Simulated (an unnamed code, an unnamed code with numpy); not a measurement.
## Ta2O5: Seebeck coefficient, 600 K against p-type doping, fitted and tested on a withheld row

System: Ta2O5, 2 Ta and 5 O in the cell, space group P2/m. Cell as run: a = 3.839, b = 3.859, c = 6.778 Å, angles 90.0, 106.4, 90.0°, 7 atoms. From the study “Band extrema and thermoelectric coefficients of Ta2O5”.

Method: DFT PBEsol, scalar-relativistic, plane waves, PAW; PAW set soft_1 (unnamed code). Settings shared by all rows: cutoff 600 eV. Semilocal functionals usually give gaps that are too small, and light masses that are too light along with them. Spin–orbit coupling is left out, which can shift and split bands of the heavier elements.

Boltzmann transport in rigid bands with a constant relaxation time, without phonon drag. Mean of the diagonal.

The table, with one value held back:

| p-type doping (cm⁻³) | Seebeck coefficient, 600 K (μV/K) |
| --- | --- |
| 1.000e17 | ? |
| 1.000e18 | 749.2 |
| 3.000e18 | 654.6 |
| 1.000e19 | 550.9 |
| 3.000e19 | 456.4 |
| 1.000e20 | 353.2 |
| 3.000e20 | 260.4 |
| 1.000e21 | 163.5 |

Q: What Seebeck coefficient, 600 K should the row at p-type doping = 1.000e17 cm⁻³ hold? Fit a suitable law to the other rows.

**Law.** For a non-degenerate semiconductor the Seebeck coefficient moves by (k/e) ln 10 = 198 μV/K for each decade of carriers, a straight line in log10 n. Only rows with |S| over 200 μV/K (a picked bound, near the onset of degeneracy) and past any maximum of |S| are used. In symbols, S = c0 + c1 log10 n, with Seebeck coefficient, 600 K in μV/K.

**Fit.** Least squares on 6 rows: the means are 19.2385 for log10 n and 504.117 for the value; the sums about the means are Sxx = 4.34129 and Sxy = -857.433. So c1 = Sxy/Sxx = -197.506 and c0 = 504.117 − c1 × 19.2385 = 4303.84.

| p-type doping (cm⁻³) | log10 n | computed | fit | computed − fit |
| --- | --- | --- | --- | --- |
| 1.000e18 | 18 | 749.2 | 748.73 | 0.47 |
| 3.000e18 | 18.477 | 654.6 | 654.52 | 0.08 |
| 1.000e19 | 19 | 550.9 | 551.23 | -0.33 |
| 3.000e19 | 19.477 | 456.4 | 457.02 | -0.62 |
| 1.000e20 | 20 | 353.2 | 353.72 | -0.52 |
| 3.000e20 | 20.477 | 260.4 | 259.51 | 0.89 |

The slope is -198 μV/K a decade, 100 % of the non-degenerate 198.

**Prediction.** At p-type doping = 1.000e17 cm⁻³, log10 n = 17, so the law predicts 946.24 μV/K. The computed value is 947.7 μV/K, 1.46 above the prediction (0.2 % of it). The row lies beyond the fitted rows, so this is an extrapolation. The miss is 2.7 times the rms residual of the fit, 0.54.

Measured cost of this study's runs, whether or not they are used above (unnamed code, PBEsol, Ta2O5, 7 atoms, k-mesh 6×6×4, cutoff 600 eV), all on 8 threads of Arm Neoverse V1, shared host:

| run | dense mesh | runs | wall time |
| --- | --- | --- | --- |
| SCF | – | 1 | 2.8 s |
| cell relaxation | – | 2 | 6.4 to 19 s each |
| SCF, dense-mesh levels and bands, from a saved state | 8×8×6 | 1 | 6.8 s |
| SCF and states at listed k-points, from a saved state | – | 3 | 2.6 to 7.9 s each |

Each time is that of one step. Some steps read the files of earlier runs, which need not all be listed here.

[Hosts, paths, dates, database ids (printed as entryN), source tags and the programs' standing remarks are cut or masked in the printed files.]
